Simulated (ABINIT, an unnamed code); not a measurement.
# How the form of the self-energy moves the gap of InS (Pnnm), part 2 of 2

Aim: compare treatments of exchange, screening and correlation for the gap of InS (Pnnm).

ABINIT 10.8.3; LDA and many-body steps on it, plane waves. Known limits of the many-body steps: not at the basis limit; no spin-orbit coupling; coarse k mesh.

So far. Step 4 (G0W0, Godby-Needs plasmon pole): The gap on the mesh goes from 1.44 eV to 2.28 eV, a correction of +0.83 eV. Step 5 (G0W0, Hybertsen-Louie plasmon pole): Against G0W0 in ABINIT (4×1×4 mesh, 150 bands, screening to 114.3 eV, Godby-Needs plasmon pole), the gap moves by −0.031 eV.

The database entry behind the starting cell differs from later determinations by our own check (old, unrefined inner coordinates), so it need not match the best structure at ambient conditions.

### Step 6. G0W0, Engel-Farid plasmon pole

Level of this step: G0W0 on LDA, plane waves, norm-conserving pseudopotentials (ABINIT).

run.abi

```
acell 3*1.0 Angstrom
rprim 
  4.443000000000 0.000000000000 0.000000000000
  0.000000000000 10.642000000000 0.000000000000
  0.000000000000 0.000000000000 3.940000000000
ntypat 2
znucl 49 16
natom 8
typat 1 1 1 1 2 2 2 2
xred 
  0.125000000000 0.121000000000 0.000000000000
  0.875000000000 0.879000000000 0.000000000000
  0.625000000000 0.379000000000 0.500000000000
  0.375000000000 0.621000000000 0.500000000000
  0.995000000000 0.355000000000 0.000000000000
  0.005000000000 0.645000000000 0.000000000000
  0.495000000000 0.145000000000 0.500000000000
  0.505000000000 0.855000000000 0.500000000000
pp_dirpath "pseudos"
pseudos "In.upf, S.upf"
ecut 33
ngkpt 4 1 4
nshiftk 1
shiftk 0 0 0
kptopt 1
chksymbreak 0
istwfk *1
occopt 1
irdwfk 1
optdriver 4
nband 150
gwcalctyp 0
ecutsigx 33
symsigma 1
nkptgw 2
kptgw 
  0.5000000000 0.0000000000 0.0000000000
  0.0000000000 0.0000000000 0.0000000000
bdgw 
  53 56
  53 56
ecuteps 4.2
irdscr 1
ppmodel 4
indata_prefix "in"
outdata_prefix "out"
tmpdata_prefix "tmp"
```

Run with:

```bash
> OMP_NUM_THREADS=1 mpirun -n 4 abinit run.abi > log
```

Numbers of over 12 decimals in the logs are rounded to 6 here.

Output:

```text
.Version 10.8.3 of ABINIT. v10.8.2 released Aug 2026.

 Symmetries : space group Pn n m (# 58); Bravais oP (primitive ortho.)
[... echo of the input left out ...]
== DATASET  1 ==================================================================
-   mpi_nproc: 4, omp_nthreads: 1 (-1 if OMP is not activated)

--- !DatasetInfo
iteration_state: {dtset: 1, }
dimensions: {natom: 8, nkpt: 9, mband: 150, nsppol: 1, nspinor: 1, nspden: 1, mpw: 11428, }
cutoff_energies: {ecut:  33.0, pawecutdg:  -1.0, }
[...]
Band     E0 <VxcDFT>   SigX SigC(E0)      Z dSigC/dE  Sig(E)    E-E0       E
[...]
55   6.374 -13.131  -9.451  -2.594   0.811  -0.233 -12.250   0.881   7.255
       56   7.525 -13.439  -9.568  -2.817   0.799  -0.252 -12.597   0.842   8.367

== END DATASET(S) ==============================================================
================================================================================

 -outvars: echo values of variables after computation  --------
           etotal      0.0000000000E+00
            nband         150
             nkpt           9
          spgroup          58
 [... the other variables as echoed above ...]

 Calculation completed.
```

This step gave:

```yaml
g0w0_gap_on_the_points_computed: 2.294 eV
starting_gap_on_the_mesh: 1.442 eV
k_of_the_valence_top: 0.5, 0, 0
k_of_the_conduction_bottom: 0, 0, 0
least_direct_g0w0_gap_on_the_computed_points: 2.854 eV
```

Against G0W0 in ABINIT (4×1×4 mesh, 150 bands, screening to 114.3 eV, Godby-Needs plasmon pole), the gap moves by +0.017 eV.

### Step 7. One-shot Hartree-Fock

This step: one-shot Hartree-Fock on LDA, plane waves, norm-conserving pseudopotentials.

run.abi, as its differences from that of step 6:

```diff
@@ -30,4 +30,4 @@
 optdriver 4
-nband 150
-gwcalctyp 0
+nband 58
+gwcalctyp 5
 ecutsigx 33
@@ -41,5 +41,4 @@
   53 56
-ecuteps 4.2
-irdscr 1
-ppmodel 4
+ixc_sigma 40
+fftgw 31
 indata_prefix "in"
```

Output:

```text
.Version 10.8.3 of ABINIT. v10.8.2 released Aug 2026.

 Symmetries : space group Pn n m (# 58); Bravais oP (primitive ortho.)
[... echo of the input left out ...]
== DATASET  1 ==================================================================
-   mpi_nproc: 4, omp_nthreads: 1 (-1 if OMP is not activated)

--- !DatasetInfo
iteration_state: {dtset: 1, }
dimensions: {natom: 8, nkpt: 9, mband: 58, nsppol: 1, nspinor: 1, nspden: 1, mpw: 11428, }
cutoff_energies: {ecut:  33.0, pawecutdg:  -1.0, }
[...]
Band     E0 <VxcDFT>   SigX SigC(E0)      Z dSigC/dE  Sig(E)    E-E0       E
[...]
55   6.374 -13.131  -9.451   0.000   1.000   0.000  -9.451   3.680  10.054
       56   7.525 -13.439  -9.568   0.000   1.000   0.000  -9.568   3.871  11.396

== END DATASET(S) ==============================================================
================================================================================

 -outvars: echo values of variables after computation  --------
           etotal      0.0000000000E+00
            nband          58
             nkpt           9
          spgroup          58
 [... the other variables as echoed above ...]

 Calculation completed.
```

This step gave:

* quasiparticle gap on the points computed: 6.352 eV
* starting gap on the mesh: 1.442 eV
* k of the valence top: 0.5, 0, 0
* k of the conduction bottom: 0, 0, 0
* least direct quasiparticle gap on the computed points: 7.133 eV

Against G0W0 in ABINIT (4×1×4 mesh, 150 bands, screening to 114.3 eV, Godby-Needs plasmon pole), the gap moves by +4.075 eV.

### Step 8. Side by side

| run | mesh | bands | screening cutoff (eV) | DFT gap (eV) | gap on the mesh (eV) | direct (eV) | ε∞ used |
| --- | --- | --- | --- | --- | --- | --- | --- |
| G0W0, Godby-Needs plasmon pole | 4×1×4 | 150 | 114.3 | 1.442 | 2.277 | 2.831 | 8.43 |
| G0W0, Hybertsen-Louie plasmon pole | 4×1×4 | 150 | 114.3 | 1.442 | 2.246 | 2.882 | 8.43 |
| G0W0, Engel-Farid plasmon pole | 4×1×4 | 150 | 114.3 | 1.442 | 2.294 | 2.854 | 8.43 |
| one-shot Hartree-Fock | 4×1×4 | - | - | 1.442 | 6.352 | 7.133 | - |

### Step 9. What came out

```
G0W0, Godby-Needs plasmon pole     : 2.277 eV
G0W0, Hybertsen-Louie plasmon pole : 2.246 eV
G0W0, Engel-Farid plasmon pole     : 2.294 eV
one-shot Hartree-Fock              : 6.352 eV
known limits                       : not at the basis limit; no spin-orbit coupling; coarse k mesh
```

What this shows: G0W0, Hybertsen-Louie plasmon pole: −0.031 eV against G0W0, Godby-Needs plasmon pole. G0W0, Engel-Farid plasmon pole: +0.017 eV against G0W0, Godby-Needs plasmon pole. One-shot Hartree-Fock: +4.075 eV against G0W0, Godby-Needs plasmon pole. Bare exchange alone opens the gap to 6.35 eV; against G0W0, correlation takes back 4.08 eV. Bands and cutoff are finite, so the gap is not at the basis limit. The miss can reach some tenths of an eV and take either sign; the mesh is an error of its own. In the G0W0 runs levels were corrected at 2 k points alone, so a gap called «on the mesh» is the least over those, and an edge elsewhere would be missed. A denser mesh or path gives a starting gap of 0.55 eV: the GW mesh misses a band edge, so its gaps are not the fundamental one. The 4×1×4 mesh is coarse for this cell, which bears on the long-range parts of exchange and screening. The many-body steps are scalar-relativistic: spin-orbit coupling is not in them.

[Paths, hosts, dates, memory and timing lines, banners, echoed tables and standing remarks are left out of the program output.]

[Logs are printed without paths, hosts, clocks, repeated set-up lines and the standing remarks that a program may print on its own settings, such as how far it seeks lower states.]

[Runs of the session that timed out or met a known fault of the program may be left out.]

[Hosts, paths, dates, database ids (printed as entryN), source tags and the programs' standing remarks are cut or masked in the printed files.]

[G0W0 gaps are taken among the corrected bands and points alone; a level outside them can change the order at an edge.]

[Where the unnamed code stands beside ABINIT at settings called matched, ABINIT's density can come from a denser mesh and the files from another edition; pairs whose starting gaps differed by over 0.03 eV were left out, so agreement reads better than it is.]
